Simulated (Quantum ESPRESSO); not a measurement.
# The valence band of BaZrO3 as photoemission sees it, part 12 of 18

Aim: the valence spectrum of BaZrO3 from He I to hard X-rays, and which orbitals make each feature.

Quantum ESPRESSO 7.5; DFT, PBE, plane waves, ultrasoft GBRV pseudopotentials, scalar-relativistic (the session's first sound run).

So far. Step 6 (With spin–orbit coupling: self-consistent run): The run ends at a pressure of 4.29 GPa. Step 10 (With PBEsol: self-consistent run): At this level the gap is 3.15 eV on the k-mesh of the self-consistent run, which can miss the band edges.

### 13. With PBEsol: bands

Level of this step: DFT, PBEsol, plane waves, ultrasoft GBRV pseudopotentials, scalar-relativistic (Quantum ESPRESSO).

The bands are solved at chosen points on the fixed potential.

bands.in reads:

```
&control
  calculation = 'bands'
  prefix = 'pes'
  outdir = './tmp'
  pseudo_dir = './pp'
  verbosity = 'high'
/
&system
  ibrav = 0
  nat = 5
  ntyp = 3
  ecutwfc = 40.0
  ecutrho = 200.0
  occupations = 'smearing'
  nbnd = 34
  smearing = 'fd'
  degauss = 0.00147
/
&electrons
  conv_thr = 3e-08
  mixing_beta = 0.5
  electron_maxstep = 120
  diago_full_acc = .true.
/
ATOMIC_SPECIES
Ba 137.3270 ba_pbesol_v1.uspp.F.UPF
Zr 91.2240 zr_pbesol_v1.uspp.F.UPF
O 15.9990 o_pbesol_v1.2.uspp.F.UPF
CELL_PARAMETERS angstrom
 4.191340000 0.000000000 0.000000000
 0.000000000 4.191340000 0.000000000
 0.000000000 0.000000000 4.191340000
ATOMIC_POSITIONS crystal
Ba 0.000000000 0.000000000 0.000000000
Zr 0.500000000 0.500000000 0.500000000
O 0.500000000 0.500000000 0.000000000
O 0.500000000 0.000000000 0.500000000
O 0.000000000 0.500000000 0.500000000
K_POINTS crystal
92
 0.00000000 0.00000000 0.00000000 1
 0.00000000 0.03333333 0.00000000 1
 0.00000000 0.06666667 0.00000000 1
 0.00000000 0.10000000 0.00000000 1
 0.00000000 0.13333333 0.00000000 1
 0.00000000 0.16666667 0.00000000 1
 ! [... 84 more points ...]
 0.50000000 0.50000000 0.03333333 1
 0.50000000 0.50000000 0.00000000 1
```

Run with:

```
> OMP_NUM_THREADS=1 mpirun -n 4 pw.x -nk 4 -in bands.in > bands.out
```

Output:

```text
[banner, memory and clock lines left out]
Program PWSCF v.7.5 starts

          URL

     Atomic positions and unit cell read from directory:
     ./tmp/pes.save/

     Message from routine setup:
     using ibrav=0 with symmetry is DISCOURAGED, use correct ibrav instead

     G-vector sticks info

     bravais-lattice index     =            0
     lattice parameter (alat)  =       7.9205  a.u.
     unit-cell volume          =     496.8843 (a.u.)^3
     number of atoms/cell      =            5
     number of atomic types    =            3
     number of electrons       =        40.00
     number of Kohn-Sham states=           34
     kinetic-energy cutoff     =      40.0000  Ry
     charge density cutoff     =     200.0000  Ry
     Exchange-correlation= SLA  PW   PSX  PSC
                           (   1   4  10   8   0   0   0)

     celldm(1)=   7.920485  celldm(2)=   0.000000  celldm(3)=   0.000000
     celldm(4)=   0.000000  celldm(5)=   0.000000  celldm(6)=   0.000000

     crystal axes: (cart. coord. in units of alat)
               a(1) = (   1.000000   0.000000   0.000000 )
               a(2) = (   0.000000   1.000000   0.000000 )
               a(3) = (   0.000000   0.000000   1.000000 )

     reciprocal axes: (cart. coord. in units 2 pi/alat)
               b(1) = (  1.000000  0.000000  0.000000 )
               b(2) = (  0.000000  1.000000  0.000000 )
               b(3) = (  0.000000  0.000000  1.000000 )

     PseudoPot. # 1 for Ba read from file:
     ./pp/ba_pbesol_v1.uspp.F.UPF
     Pseudo is Ultrasoft + core correction, Zval = 10.0
     Generated by new atomic code, or converted to UPF format
     Using radial grid of  907 points,  7 beta functions with:
                l(1) =   0
                l(2) =   0
                l(3) =   1
                l(4) =   1
                l(5) =   2
                l(6) =   2
                l(7) =   3
     Q(r) pseudized with  6 coefficients,  rinner =    1.700   1.700   1.700
                                                       1.700   1.700   1.700
                                                       1.700

     PseudoPot. # 2 for Zr read from file:
     ./pp/zr_pbesol_v1.uspp.F.UPF
     Pseudo is Ultrasoft + core correction, Zval = 12.0
     Generated by new atomic code, or converted to UPF format
     Using radial grid of  887 points,  6 beta functions with:
                l(1) =   0
                l(2) =   0
                l(3) =   1
                l(4) =   1
                l(5) =   2
                l(6) =   2
     Q(r) pseudized with  6 coefficients,  rinner =    1.200   1.200   1.200
                                                       1.200   1.200

     PseudoPot. # 3 for O  read from file:
     ./pp/o_pbesol_v1.2.uspp.F.UPF
     Pseudo is Ultrasoft + core correction, Zval =  6.0
     Generated by new atomic code, or converted to UPF format
     Using radial grid of  737 points,  5 beta functions with:
                l(1) =   0
                l(2) =   0
                l(3) =   1
                l(4) =   1
                l(5) =   2
     Q(r) pseudized with  8 coefficients,  rinner =    0.900   0.900   0.900
                                                       0.900   0.900

     atomic species   valence    mass     pseudopotential
     Ba               10.00   137.32700     Ba( 1.00)
     Zr               12.00    91.22400     Zr( 1.00)
     O                 6.00    15.99900     O ( 1.00)

     48 Sym. Ops., with inversion, found

                                    s                        frac. trans.

      isym =  1     identity

 cryst.   s( 1) = (     1          0          0      )
                  (     0          1          0      )
                  (     0          0          1      )

 cart.    s( 1) = (  1.0000000  0.0000000  0.0000000 )
                  (  0.0000000  1.0000000  0.0000000 )
                  (  0.0000000  0.0000000  1.0000000 )

      isym =  2     180 deg rotation - cart. axis [0,0,1]

 cryst.   s( 2) = (    -1          0          0      )
                  (     0         -1          0      )
                  (     0          0          1      )

 cart.    s( 2) = ( -1.0000000  0.0000000  0.0000000 )
                  (  0.0000000 -1.0000000  0.0000000 )
                  (  0.0000000  0.0000000  1.0000000 )

      isym =  3     180 deg rotation - cart. axis [0,1,0]

 cryst.   s( 3) = (    -1          0          0      )
                  (     0          1          0      )
                  (     0          0         -1      )

 cart.    s( 3) = ( -1.0000000  0.0000000  0.0000000 )
                  (  0.0000000  1.0000000  0.0000000 )
                  (  0.0000000  0.0000000 -1.0000000 )

      isym =  4     180 deg rotation - cart. axis [1,0,0]

 cryst.   s( 4) = (     1          0          0      )
                  (     0         -1          0      )
                  (     0          0         -1      )

 cart.    s( 4) = (  1.0000000  0.0000000  0.0000000 )
                  (  0.0000000 -1.0000000  0.0000000 )
                  (  0.0000000  0.0000000 -1.0000000 )

      isym =  5     180 deg rotation - cart. axis [1,1,0]

 cryst.   s( 5) = (     0          1          0      )
[...]
cart.    s( 5) = (  0.0000000  1.0000000  0.0000000 )
[...]
isym =  6     180 deg rotation - cart. axis [1,-1,0]

 cryst.   s( 6) = (     0         -1          0      )
[...]
cart.    s( 6) = (  0.0000000 -1.0000000  0.0000000 )
[...]
isym =  7      90 deg rotation - cart. axis [0,0,-1]

 cryst.   s( 7) = (     0         -1          0      )
[...]
cart.    s( 7) = (  0.0000000  1.0000000  0.0000000 )
[...]
isym =  8      90 deg rotation - cart. axis [0,0,1]

 cryst.   s( 8) = (     0          1          0      )
[...]
cart.    s( 8) = (  0.0000000 -1.0000000  0.0000000 )
[...]
isym =  9     180 deg rotation - cart. axis [1,0,1]

 cryst.   s( 9) = (     0          0          1      )
[...]
cart.    s( 9) = (  0.0000000  0.0000000  1.0000000 )
[...]
isym = 10     180 deg rotation - cart. axis [-1,0,1]

 cryst.   s(10) = (     0          0         -1      )
[...]
cart.    s(10) = (  0.0000000  0.0000000 -1.0000000 )
[...]
isym = 11      90 deg rotation - cart. axis [0,1,0]

 cryst.   s(11) = (     0          0         -1      )
[...]
cart.    s(11) = (  0.0000000  0.0000000  1.0000000 )
[...]
isym = 12      90 deg rotation - cart. axis [0,-1,0]

[...]
k(    9) = (   0.0000000   0.2666667   0.0000000), wk =   0.0217391
        k(   10) = (   0.0000000   0.3000000   0.0000000), wk =   0.0217391
        k(   11) = (   0.0000000   0.3333333   0.0000000), wk =   0.0217391
        k(   12) = (   0.0000000   0.3666667   0.0000000), wk =   0.0217391
        k(   13) = (   0.0000000   0.4000000   0.0000000), wk =   0.0217391
        k(   14) = (   0.0000000   0.4333333   0.0000000), wk =   0.0217391
        k(   15) = (   0.0000000   0.4666667   0.0000000), wk =   0.0217391
        k(   16) = (   0.0000000   0.5000000   0.0000000), wk =   0.0217391
[...]
cryst. coord.
[...]
k(   85) = (   0.5000000   0.5000000   0.2333333), wk =   0.0217391
        k(   86) = (   0.5000000   0.5000000   0.2000000), wk =   0.0217391
        k(   87) = (   0.5000000   0.5000000   0.1666667), wk =   0.0217391
        k(   88) = (   0.5000000   0.5000000   0.1333333), wk =   0.0217391
        k(   89) = (   0.5000000   0.5000000   0.1000000), wk =   0.0217391
        k(   90) = (   0.5000000   0.5000000   0.0666667), wk =   0.0217391
        k(   91) = (   0.5000000   0.5000000   0.0333333), wk =   0.0217391
        k(   92) = (   0.5000000   0.5000000   0.0000000), wk =   0.0217391

     Dense  grid:    23703 G-vectors     FFT dimensions: (  36,  36,  36)

     Smooth grid:    17071 G-vectors     FFT dimensions: (  32,  32,  32)

     Dynamical RAM for                 wfc:       1.10 MB

     Dynamical RAM for     wfc (w. buffer):       1.10 MB

     Dynamical RAM for           str. fact:       1.09 MB

     Dynamical RAM for           local pot:       0.00 MB

     Dynamical RAM for          nlocal pot:       2.66 MB

     Dynamical RAM for                qrad:       6.36 MB

     Dynamical RAM for          rho,v,vnew:       2.15 MB

     Dynamical RAM for           G-vectors:       1.49 MB

     Dynamical RAM for          h,s,v(r/c):       0.21 MB

     Dynamical RAM for          <psi|beta>:       0.04 MB

     Dynamical RAM for                 psi:       2.20 MB

     Dynamical RAM for                hpsi:       2.20 MB

     Dynamical RAM for                spsi:       2.20 MB

     Dynamical RAM for      wfcinit/wfcrot:       2.23 MB

     Dynamical RAM for           addusdens:      32.37 MB

     Check: negative core charge=   -0.000003

     The potential is recalculated from file :
     ./tmp/pes.save/charge-density

     negative rho (up, down):  1.584E-01 0.000E+00
     Starting wfcs are   38 randomized atomic wfcs

     Band Structure Calculation
     Davidson diagonalization with overlap

     Computing kpt #:     1  of    23 on this pool

     Computing kpt #:     2  of    23 on this pool

     Computing kpt #:     3  of    23 on this pool

     Computing kpt #:     4  of    23 on this pool

     Computing kpt #:     5  of    23 on this pool

     Computing kpt #:     6  of    23 on this pool

     Computing kpt #:     7  of    23 on this pool

     Computing kpt #:     8  of    23 on this pool

     Computing kpt #:     9  of    23 on this pool

     Computing kpt #:    10  of    23 on this pool

     Computing kpt #:    11  of    23 on this pool

     Computing kpt #:    12  of    23 on this pool

     Computing kpt #:    13  of    23 on this pool

     Computing kpt #:    14  of    23 on this pool

     Computing kpt #:    15  of    23 on this pool

     Computing kpt #:    16  of    23 on this pool

     Computing kpt #:    17  of    23 on this pool

     Computing kpt #:    18  of    23 on this pool

     Computing kpt #:    19  of    23 on this pool

     Computing kpt #:    20  of    23 on this pool

     Computing kpt #:    21  of    23 on this pool

     Computing kpt #:    22  of    23 on this pool

     Computing kpt #:    23  of    23 on this pool

     ethr =  7.50E-11,  avg # of iterations = 49.0

     End of band structure calculation

          k = 0.0000 0.0000 0.0000 (  2103 PWs)   bands (ev):

   -37.0771 -15.3393 -15.2884 -15.2884 -15.2884  -6.4477  -6.1552  -6.1552
    -0.4800  -0.4800  -0.4800   8.3388   8.3388   8.3388   8.7780   8.7780
     8.7780   9.5826   9.5826   9.5826  12.9385  12.9385  12.9385  14.4175
    14.4175  15.5828  17.2852  17.2852  18.3660  18.3660  18.3660  20.3219
    20.6956  20.6956

          k = 0.0000 0.0333 0.0000 (  2104 PWs)   bands (ev):

   -37.0771 -15.3497 -15.2883 -15.2883 -15.2801  -6.4458  -6.1549  -6.1493
    -0.4792  -0.4792  -0.4776   8.3215   8.3350   8.3350   8.7663   8.7663
     8.7691   9.5473   9.5779   9.5779  12.9421  12.9660  12.9660  14.4362
    14.4362  15.6091  17.2853  17.3237  18.3496  18.3710  18.3710  20.3308
    20.6873  20.6974

          k = 0.0000 0.0667 0.0000 (  2104 PWs)   bands (ev):

   -37.0770 -15.3720 -15.2881 -15.2881 -15.2641  -6.4420  -6.1541  -6.1304
    -0.4769  -0.4769  -0.4708   8.2692   8.3235   8.3235   8.7322   8.7322
     8.7430   9.4468   9.5646   9.5646  12.9529  13.0469  13.0469  14.4913
    14.4917  15.6861  17.2854  17.4361  18.3017  18.3854  18.3854  20.3562
    20.6626  20.7028

          k = 0.0000 0.1000 0.0000 (  2108 PWs)   bands (ev):

   -37.0768 -15.3988 -15.2877 -15.2877 -15.2473  -6.4402  -6.1528  -6.0950
    -0.4731  -0.4731  -0.4597   8.1809   8.3046   8.3046   8.6787   8.6787
     8.7016   9.2956   9.5447   9.5447  12.9705  13.1760  13.1760  14.5804
    14.5820  15.8094  17.2855  17.6134  18.2266  18.4073  18.4073  20.3949
    20.6221  20.7118

          k = 0.0000 0.1333 0.0000 (  2104 PWs)   bands (ev):

[...]
20.5665  20.7242

          k = 0.0000 0.1667 0.0000 (  2108 PWs)   bands (ev):

[...]
20.4976  20.7294

          k = 0.0000 0.2000 0.0000 (  2120 PWs)   bands (ev):

[...]
20.5481  20.6800

          k = 0.0000 0.2333 0.0000 (  2108 PWs)   bands (ev):

[...]
20.5998  20.6235

          k = 0.0000 0.2667 0.0000 (  2108 PWs)   bands (ev):

[...]
20.5611  20.6478

          k = 0.0000 0.3000 0.0000 (  2112 PWs)   bands (ev):

[...]
20.4950  20.6908

          k = 0.0000 0.3333 0.0000 (  2108 PWs)   bands (ev):

[...]
20.4281  20.7280

          k = 0.0000 0.3667 0.0000 (  2108 PWs)   bands (ev):

[...]
20.3638  20.7588

          k = 0.0000 0.4000 0.0000 (  2124 PWs)   bands (ev):

[...]
20.4409  20.7563

          k = 0.0000 0.4333 0.0000 (  2116 PWs)   bands (ev):

[...]
20.6658  20.7486

          k = 0.0000 0.4667 0.0000 (  2104 PWs)   bands (ev):

[...]
k = 0.0000 0.5000 0.0000 (  2104 PWs)   bands (ev):

[...]
20.3242  20.3716

          k = 0.2667 0.2667 0.0000 (  2121 PWs)   bands (ev):

[...]
20.3832  20.3957

          k = 0.2333 0.2333 0.0000 (  2111 PWs)   bands (ev):

[...]
20.4265  20.4952

          k = 0.2000 0.2000 0.0000 (  2111 PWs)   bands (ev):

[...]
20.4544  20.5366

          k = 0.1667 0.1667 0.0000 (  2107 PWs)   bands (ev):

[...]
20.5268  20.5574

          k = 0.1333 0.1333 0.0000 (  2111 PWs)   bands (ev):

[...]
20.5907  20.5936

          k = 0.1000 0.1000 0.0000 (  2109 PWs)   bands (ev):

[...]
-0.4905  -0.4658  -0.4220   8.0558   8.2364   8.2698   8.4517   8.5852
     8.7863   9.1993   9.3580   9.5024  13.1804  13.2308  13.3574  14.7459
    14.7526  16.0054  17.4512  17.7755  18.1527  18.4247  18.4479  20.4268
    20.6338  20.6389

          k = 0.0667 0.0667 0.0000 (  2111 PWs)   bands (ev):

   -37.0769 -15.3887 -15.2993 -15.2877 -15.2442  -6.4339  -6.1398  -6.1208
    -0.4848  -0.4737  -0.4520   8.2074   8.3004   8.3081   8.6215   8.6877
     8.7809   9.3983   9.4684   9.5456  13.0479  13.0736  13.1423  14.5656
    14.5672  15.7832  17.3611  17.5109  18.2590  18.3924  18.4046  20.3812
    20.6672  20.6714

          k = 0.0333 0.0333 0.0000 (  2105 PWs)   bands (ev):

   -37.0771 -15.3573 -15.2912 -15.2882 -15.2716  -6.4439  -6.1518  -6.1465
[... further rows ...]
```

Elapsed: 18 s, on 4 MPI ranks of Intel Xeon at 2.80GHz (Skylake/Cascade Lake), shared host.

Numbers from this step:

```
gap on the path              : 3.152 eV
least direct gap on the path : 3.356 eV
valence top on path          : 5.00e-4 eV
```

The electronic bands at the labelled points (eV, zero at the valence-band maximum; v1 is the highest filled band, c1 the lowest empty one):

| point | v4 | v3 | v2 | v1 | c1 | c2 | c3 | c4 |
| --- | --- | --- | --- | --- | --- | --- | --- | --- |
| Γ | -1.01 | -0.20 | -0.20 | -0.20 | 3.15 | 3.15 | 3.15 | 4.63 |
| 0.47 of the way | -1.34 | -1.21 | -0.34 | -0.34 | 3.31 | 4.24 | 4.24 | 5.40 |
| X | -1.75 | -1.69 | -0.43 | -0.43 | 3.54 | 5.69 | 5.69 | 6.44 |
| 0.53 of the way | -1.27 | -1.10 | -0.68 | -0.40 | 4.72 | 5.67 | 5.90 | 7.11 |
| M | -0.92 | -0.92 | -0.78 | -0.06 | 5.68 | 5.68 | 6.47 | 6.53 |
| 0.53 of the way | -1.37 | -0.99 | -0.55 | -0.53 | 4.30 | 4.39 | 4.64 | 6.21 |
| Γ | -1.01 | -0.20 | -0.20 | -0.20 | 3.15 | 3.15 | 3.15 | 4.63 |
| 0.47 of the way | -1.91 | -0.72 | -0.72 | -0.58 | 4.79 | 4.79 | 5.05 | 6.79 |
| R | -2.53 | 0.00 | 0.00 | 0.00 | 5.99 | 5.99 | 5.99 | 6.99 |
| 0.53 of the way | -1.87 | -0.88 | -0.60 | -0.50 | 5.09 | 5.86 | 5.96 | 7.32 |
| X | -1.75 | -1.69 | -0.43 | -0.43 | 3.54 | 5.69 | 5.69 | 6.44 |
| jump to R | -2.53 | 0.00 | 0.00 | 0.00 | 5.99 | 5.99 | 5.99 | 6.99 |
| 0.47 of the way | -2.47 | -0.44 | -0.44 | -0.03 | 6.02 | 6.02 | 6.26 | 6.80 |
| M | -0.92 | -0.92 | -0.78 | -0.06 | 5.68 | 5.68 | 6.47 | 6.53 |

The two runs compared:

| quantity | this run | base run | difference |
| --- | --- | --- | --- |
| gap on the path (eV) | 3.1523 | 3.2349 | -0.0826 |
| least direct gap on the path (eV) | 3.3559 | 3.4413 | -0.0854 |

The two runs differ clearly in the gap on the path: 3.15 eV against 3.23 eV.

At this level the gap is 3.15 eV on the path.

[end of part 12 of 18]

[Logs are printed without paths, hosts, clocks, repeated set-up lines and the standing remarks that a program may print on its own settings, such as how far it seeks lower states.]

[Hosts, paths, dates, database ids (printed as entryN), source tags and the programs' standing remarks are cut or masked in the printed files.]

[Maps of the electrostatic potential energy from the unnamed code leave out the sawtooth potential of an applied field or a dipole correction, so their vacuum need not be flat; work functions include it.]

[Peak lists hold at most the 14 tallest peaks of each spectrum; further lines can be left out.]
